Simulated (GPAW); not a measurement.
**Optical spectrum of Ba3SbP, level by level**

How far do the settings move the optical read-outs of Ba3SbP?

Method: DFT, PBE, plane-wave PAW (GPAW data sets), scalar-relativistic, RPA, optical limit, in GPAW 26.7.0.

Most raw output is cut from this account.

### 1. Set-up

The structure is cubic, space group Pm-3m (No. 221). The conventional cell has a = 6.113 Å, b = 6.113 Å, c = 6.113 Å, α = 90.00°, β = 90.00°, γ = 90.00°. Nearest to Ba lie 2 P at 3.06 Å and 8 Ba at 4.32 Å and 4 Sb at 4.32 Å. Nearest to Sb lie 12 Ba at 4.32 Å. P has 6 Ba at 3.06 Å nearest. Farther neighbours are not listed.

Coordinates:

```cif
data_structure
_symmetry_space_group_name_H-M 'Pm-3m'
_symmetry_Int_Tables_number 221
_cell_length_a 6.1132
_cell_length_b 6.1132
_cell_length_c 6.1132
_cell_angle_alpha 90.000
_cell_angle_beta 90.000
_cell_angle_gamma 90.000
_cell_volume 228.46
loop_
_atom_site_label
_atom_site_type_symbol
_atom_site_symmetry_multiplicity
_atom_site_Wyckoff_symbol
_atom_site_fract_x
_atom_site_fract_y
_atom_site_fract_z
_atom_site_occupancy
Ba1 Ba 3 c 0.50000 0.50000 0.00000 1
Sb1 Sb 1 a 0.00000 0.00000 0.00000 1
P1 P 1 b 0.50000 0.50000 0.50000 1
```

### 2. Ground state

The self-consistent density comes first; it also tells whether there is a gap, which decides the occupations and the need for a Drude term.

This step: DFT, PBE, plane-wave PAW (GPAW data sets), scalar-relativistic, ground state (GPAW 26.7.0).

gs.py reads:

```python
from ase import Atoms
from ase.dft.bandgap import bandgap
from gpaw import GPAW, PW, FermiDirac

atoms = Atoms(['Ba', 'Ba', 'Ba', 'Sb', 'P'],
              cell=[[6.113177000000, 0.000000000000, 0.000000000000],
                    [0.000000000000, 6.113177000000, 0.000000000000],
                    [0.000000000000, 0.000000000000, 6.113177000000]],
              scaled_positions=[[0.500000000000, 0.500000000000, 0.000000000000],
                                [0.500000000000, 0.000000000000, 0.500000000000],
                                [0.000000000000, 0.500000000000, 0.500000000000],
                                [0.000000000000, 0.000000000000, 0.000000000000],
                                [0.500000000000, 0.500000000000, 0.500000000000]],
              pbc=[True, True, True])
atoms.calc = GPAW(mode=PW(450), xc='PBE', kpts={'size': (4, 4, 4), 'gamma': True},
                  occupations=FermiDirac(0.05), maxiter=150, txt='gs.txt')
print('energy (eV)', atoms.get_potential_energy())
print('Fermi level (eV)', atoms.calc.get_fermi_level())
print('valence electrons', atoms.calc.get_number_of_electrons())
print('gap (eV)', bandgap(atoms.calc, output=None)[0])
print('direct gap (eV)', bandgap(atoms.calc, direct=True, output=None)[0])
atoms.calc.write('gs.gpw')
```

Launch:

```console
$ OMP_NUM_THREADS=1 python gs.py
```

It took 15 s on 1 thread of Intel Xeon 6975P-C (Granite Rapids), shared host; peak memory 0.21 GiB.

Numbers from this step:

- energy: -19.62 eV
- Fermi energy: 5.156 eV
- gap on the k-mesh: 0.3127 eV
- direct gap on the mesh: 0.3127 eV
- electrons: 50

There is a gap, 0.31 eV on this mesh (points off the mesh can give less), so no carriers' term is needed.

### 3. Bands for the response

The response needs many more empty bands than the density does.

This step: DFT, PBE, plane-wave PAW (GPAW data sets), scalar-relativistic, bands at fixed density (GPAW 26.7.0).

nscf.py reads:

```python
from ase.dft.bandgap import bandgap
from gpaw import GPAW, FermiDirac

calc = GPAW('gs.gpw').fixed_density(kpts={'size': (4, 4, 4), 'gamma': True}, nbands=103, convergence={'bands': 97},
                                    occupations=FermiDirac(0.001), txt='nscf.txt')
print('gap (eV)', bandgap(calc, output=None)[0])
print('direct gap (eV)', bandgap(calc, direct=True, output=None)[0])
print('top band over the Fermi level (eV)', min(calc.get_eigenvalues(kpt=k)[96] for k in range(len(calc.get_ibz_k_points()))) - calc.get_fermi_level())
calc.write('full.gpw', mode='all')
```

Launch:

```console
$ OMP_NUM_THREADS=1 python nscf.py
```

Wall time 3.3 min (1 thread); peak memory 0.31 GiB.

### 4. Dielectric function, RPA

Local fields let the induced charge screen the field inside the cell, which as a rule lowers ε, most along directions where the density is uneven.

This step: DFT, PBE, plane-wave PAW (GPAW data sets), scalar-relativistic, RPA, optical limit (GPAW 26.7.0).

df.py reads:

```python
from gpaw.response.df import DielectricFunction

df = DielectricFunction('full.gpw', frequencies={'type': 'nonlinear', 'domega0': 0.03, 'omega2': 8},
                        ecut=50,
                        eta=0.1,
                        nbands=97,
                        txt='df.txt')
for direction in ['x']:
    df.get_dielectric_function(xc='RPA', direction=direction, filename=f'df_{direction}.csv')
```

Launch:

```console
$ OMP_NUM_THREADS=1 python df.py
```

Wall time 20 s (1 thread); peak memory 1 GiB.

This step gave:

* electronic dielectric constant ε∞, mean over x, y and z (by symmetry where fewer were run): 38.16
* centre of weight of the strongest loss peak in the window: 10.02 eV

The Im ε, E ∥ x has structure finer than the step of the table below, so its rows give means over 0.5 eV, whole bins alone (the curve runs from 0 to 15.0 eV). Peaks (eV: height): 0.30: 38.1, 1.18: 10.1, 2.13: 10.9.

Sum at mesh points, not converged in k; values under the direct gap are tails of Lorentzian lines. The Im ε, E ∥ x by photon energy; means over each step:

photon energy (eV), Im ε, E ∥ x and a bar:
```
      0.5       21.9 ##############################
      1.0        7.4 ##########
      1.5        6.8 #########
      2.0        8.5 ###########
      2.5        8.0 ###########
      3.0        8.6 ###########
      3.5        5.5 #######
      4.0        5.0 ######
      4.5        5.4 #######
      5.0        4.6 ######
      5.5        4.7 ######
      6.0        2.0 ##
      6.5        1.3 #
      7.0        1.1 #
      7.5        1.4 #
      8.0        1.3 #
      8.5        1.9 ##
      9.0        0.8 #
      9.5        0.7 
     10.0        0.6 
     10.5        0.4 
     11.0        0.4 
     11.5        0.4 
     12.0        0.4 
     12.5        0.4 
     13.0        0.5 
     13.5        0.5 
     14.0        0.4 
     14.5        0.6
```

### 5. Scissors of 1 eV

A scissors shift moves all empty bands up rigidly, as a cheap stand-in for the quasiparticle correction.

df.py, as its differences from that of step 4:

```diff
@@ -6,2 +6,3 @@
                         nbands=97,
+                        eshift=1,
                         txt='df.txt')
```

Launch:

```console
$ OMP_NUM_THREADS=1 python df.py
```

Wall time 20 s (1 thread); peak memory 1 GiB.

Numbers from this step:

* electronic dielectric constant ε∞, mean over x, y and z (by symmetry where fewer were run): 15.63
* centre of weight of the strongest loss peak in the window: 11.54 eV

The sum runs over mesh points 0.26 Å⁻¹ apart with no interpolation, so peaks are partly noise of the mesh and static values carry its error.

The runs together. Im ε against photon energy; read off at these points:

| photon energy (eV) | base run | scissors of 1 eV |
| --- | --- | --- |
| 0.000 | 0 | 0 |
| 0.250 | 27.5 | 0.259 |
| 0.305 | 38.0 | 0.326 |
| 0.500 | 17.6 | 0.633 |
| 0.750 | 8.31 | 1.42 |
| 1.000 | 5.95 | 4.18 |
| 1.178 | 10.1 | 14.9 |
| 1.250 | 9.32 | 29.2 |
| 1.314 | 7.50 | 40.5 |
| 1.500 | 8.21 | 18.6 |
| 1.750 | 4.95 | 9.01 |
| 2.000 | 8.52 | 6.37 |
| 2.132 | 10.9 | 9.71 |
| 2.250 | 9.30 | 9.70 |
| 2.500 | 8.01 | 8.52 |
| 2.750 | 8.76 | 5.15 |
| 2.859 | 9.81 | 7.45 |
| 3.000 | 8.44 | 8.81 |
| 3.250 | 7.64 | 9.50 |
| 3.500 | 5.44 | 8.24 |
| 3.750 | 4.16 | 9.06 |
| 4.000 | 4.05 | 8.73 |
| 4.250 | 7.85 | 7.92 |
| 4.290 | 7.96 | 7.76 |
| 4.500 | 5.12 | 5.65 |
| 4.750 | 3.85 | 4.30 |
| 5.000 | 4.33 | 4.23 |
| 5.250 | 5.58 | 7.96 |
| 5.500 | 4.76 | 5.29 |
| 5.750 | 3.40 | 3.97 |
| 6.000 | 1.94 | 4.47 |
| 6.250 | 1.31 | 5.69 |
| 6.500 | 1.47 | 4.82 |
| 6.750 | 0.955 | 3.45 |
| 7.000 | 0.996 | 1.97 |
| 7.250 | 1.50 | 1.34 |
| 7.500 | 1.49 | 1.51 |
| 7.750 | 1.30 | 0.990 |
| 8.000 | 1.21 | 1.03 |
| 8.250 | 1.51 | 1.53 |
| 8.500 | 2.23 | 1.52 |
| 8.750 | 1.11 | 1.35 |
| 9.000 | 0.781 | 1.24 |
| 9.250 | 0.741 | 1.55 |
| 9.500 | 0.743 | 2.29 |
| 9.750 | 0.622 | 1.14 |
| 10.000 | 0.712 | 0.814 |
| 10.250 | 0.441 | 0.783 |
| 10.500 | 0.392 | 0.774 |
| 10.750 | 0.383 | 0.650 |
| 11.000 | 0.383 | 0.736 |
| 11.250 | 0.500 | 0.459 |
| 11.500 | 0.345 | 0.409 |
| 11.750 | 0.333 | 0.397 |
| 12.000 | 0.393 | 0.399 |
| 12.250 | 0.440 | 0.524 |
| 12.500 | 0.409 | 0.362 |
| 12.750 | 0.354 | 0.352 |
| 13.000 | 0.449 | 0.411 |
| 13.250 | 0.561 | 0.459 |
| 13.500 | 0.483 | 0.433 |
| 13.750 | 0.388 | 0.378 |
| 14.000 | 0.451 | 0.468 |
| 14.250 | 0.468 | 0.589 |
| 14.500 | 0.640 | 0.500 |
| 14.750 | 0.645 | 0.407 |

ε∞ goes from 38.2 to 15.6 and the centre of weight of the strongest loss peak goes from 10.0 to 11.5 eV, at about the same cost with the bands' step included (this step alone took 20 s, against 20 s).

### 6. Long-range kernel, α = 0.5 with scissors of 1 eV

The long-range kernel −α/q² adds an attraction of electron and hole with one typed parameter; it suits continuum excitons, not bound series.

This step: DFT, PBE, plane-wave PAW (GPAW data sets), scalar-relativistic, linear-response TDDFT with the long-range kernel, α = 0.5, optical limit (GPAW 26.7.0).

df.py, as its differences from that of step 5:

```diff
@@ -9,2 +9,2 @@
 for direction in ['x']:
-    df.get_dielectric_function(xc='RPA', direction=direction, filename=f'df_{direction}.csv')
+    df.get_dielectric_function(xc='LR0.5', direction=direction, filename=f'df_{direction}.csv')
```

Launch:

```console
$ OMP_NUM_THREADS=1 python df.py
```

Elapsed: 18 s, on 1 thread; peak memory 1 GiB.

Numbers from this step:

```
electronic dielectric constant ε∞, mean over x, y and z (by symmetry where fewer were run) : 36.19
centre of weight of the strongest loss peak in the window                                  : 11.43 eV
```

The sum runs over mesh points 0.26 Å⁻¹ apart with no interpolation, so peaks are partly noise of the mesh and static values carry its error.

The runs together. The Im ε by photon energy; read off at these points:

```
photon energy (eV)  base run  long-range kernel, α = 0.5 with scissors of 1 eV
             0.000         0                                                 0
             0.250      27.5                                              1.59
             0.305      38.0                                              2.05
             0.500      17.6                                              4.80
             0.750      8.31                                              18.6
             1.000      5.95                                               134
             1.178      10.1                                              34.3
             1.250      9.32                                              20.6
             1.500      8.21                                              13.1
             1.750      4.95                                              6.34
             2.000      8.52                                              8.60
             2.132      10.9                                              12.3
             2.250      9.30                                              9.56
             2.500      8.01                                              8.80
             2.750      8.76                                              7.42
             2.859      9.81                                              11.1
             3.000      8.44                                              11.8
             3.250      7.64                                              8.69
             3.500      5.44                                              9.30
             3.750      4.16                                              9.09
             4.000      4.05                                              7.20
             4.250      7.85                                              6.21
             4.290      7.96                                              5.95
             4.500      5.12                                              4.57
             4.750      3.85                                              3.93
             5.000      4.33                                              4.02
             5.250      5.58                                              7.18
             5.500      4.76                                              4.08
             5.750      3.40                                              3.34
             6.000      1.94                                              4.22
             6.250      1.31                                              4.60
             6.500      1.47                                              3.52
             6.750     0.955                                              2.48
             7.000     0.996                                              1.48
             7.250      1.50                                              1.09
             7.500      1.49                                              1.26
             7.750      1.30                                             0.849
             8.000      1.21                                             0.921
             8.250      1.51                                              1.39
             8.500      2.23                                              1.36
             8.750      1.11                                              1.23
             9.000     0.781                                              1.15
             9.250     0.741                                              1.48
             9.500     0.743                                              1.98
             9.750     0.622                                             0.965
            10.000     0.712                                             0.722
            10.250     0.441                                             0.704
            10.500     0.392                                             0.695
            10.750     0.383                                             0.596
            11.000     0.383                                             0.673
            11.250     0.500                                             0.422
            11.500     0.345                                             0.383
            11.750     0.333                                             0.374
            12.000     0.393                                             0.384
            12.250     0.440                                             0.499
            12.500     0.409                                             0.344
            12.750     0.354                                             0.343
            13.000     0.449                                             0.407
            13.250     0.561                                             0.452
            13.500     0.483                                             0.421
            13.750     0.388                                             0.374
            14.000     0.451                                             0.471
            14.250     0.468                                             0.577
            14.500     0.640                                             0.489
            14.750     0.645                                             0.398
```

ε∞ goes from 38.2 to 36.2 and the centre of weight of the strongest loss peak goes from 10.0 to 11.4 eV, at about the same cost with the bands' step included (this step alone took 18 s, against 20 s). Kernel and scissors change together here, so their effects are mixed.

### 7. A changed input

In this try the input is made faulty on purpose, to show what that does.

This step: DFT, PBE, plane-wave PAW (GPAW data sets), scalar-relativistic, RPA, optical limit (GPAW 26.7.0).

df.py reads:

```python
from gpaw.response.df import DielectricFunction

df = DielectricFunction('full.gpw', frequencies={'type': 'nonlinear', 'domega0': 0.03, 'omega2': 8},
                        ecut=50,
                        eta=0.1,
                        nbands=157,
                        txt='df.txt')
for direction in ['x']:
    df.get_dielectric_function(xc='RPA', direction=direction, filename=f'df_{direction}.csv')
```

Launch:

```console
$ OMP_NUM_THREADS=1 python df.py
```

Wall time 1.8 s (1 thread); peak memory 0.14 GiB.

The run ended with an error.

The fault put into the input: more bands than the ground-state file holds.

The cure is to go back to the base run's input.

### 8. ALDA kernel

The adiabatic LDA kernel adds short-range exchange and correlation to the response; in crystals it binds no excitons.

This step: DFT, PBE, plane-wave PAW (GPAW data sets), scalar-relativistic, linear-response TDDFT with the ALDA kernel, optical limit (GPAW 26.7.0).

df.py reads:

```python
from gpaw.response.df import DielectricFunction

df = DielectricFunction('full.gpw', frequencies={'type': 'nonlinear', 'domega0': 0.03, 'omega2': 8},
                        ecut=50,
                        eta=0.1,
                        nbands=97,
                        txt='df.txt')
for direction in ['x']:
    df.get_dielectric_function(xc='ALDA', direction=direction, filename=f'df_{direction}.csv')
```

Launch:

```console
$ OMP_NUM_THREADS=1 python df.py
```

Wall time 32 s (1 thread); peak memory 2.4 GiB.

Numbers from this step:

| Property | Result |
| --- | --- |
| electronic dielectric constant ε∞, mean over x, y and z (by symmetry where fewer were run) | 39.98 |
| centre of weight of the strongest loss peak in the window | 9.844 eV |

The Im ε has structure finer than the step of the table below, so its rows give means over 0.5 eV, whole bins alone (the curve runs from 0 to 15.0 eV). Peaks (eV: height): base run 0.30: 38.1, 1.18: 10.1, 2.13: 10.9; ALDA kernel 0.30: 39.4, 1.18: 11.0, 2.10: 13.1.

The runs together. Table of Im ε by photon energy; means over each step:

```csv
photon energy (eV),base run,ALDA kernel
0.5,21.9,22.6
1.0,7.40,7.99
1.5,6.77,7.53
2.0,8.54,10.2
2.5,7.98,9.15
3.0,8.61,9.12
3.5,5.50,5.26
4.0,4.97,5.23
4.5,5.43,5.37
5.0,4.64,4.87
5.5,4.71,4.56
6.0,2.00,1.82
6.5,1.33,1.29
7.0,1.11,1.13
7.5,1.42,1.45
8.0,1.30,1.38
8.5,1.88,1.67
9.0,0.816,0.728
9.5,0.702,0.633
10.0,0.620,0.597
10.5,0.406,0.409
11.0,0.406,0.440
11.5,0.375,0.351
12.0,0.387,0.423
12.5,0.416,0.447
13.0,0.456,0.512
13.5,0.472,0.447
14.0,0.438,0.487
14.5,0.598,0.697
```

ε∞ goes from 38.2 to 40.0 and the centre of weight of the strongest loss peak goes from 10.0 to 9.84 eV, at about the same cost with the bands' step included (this step alone took 32 s, against 20 s).

(Continued in part 2 of 2.)

[Machine, clock and banner lines and Python warnings are left out of the logs.]

[Logs are printed without paths, hosts, clocks, repeated set-up lines and the standing remarks that a program may print on its own settings, such as how far it seeks lower states.]

[Hosts, paths, dates, database ids (printed as entryN), source tags and the programs' standing remarks are cut or masked in the printed files.]
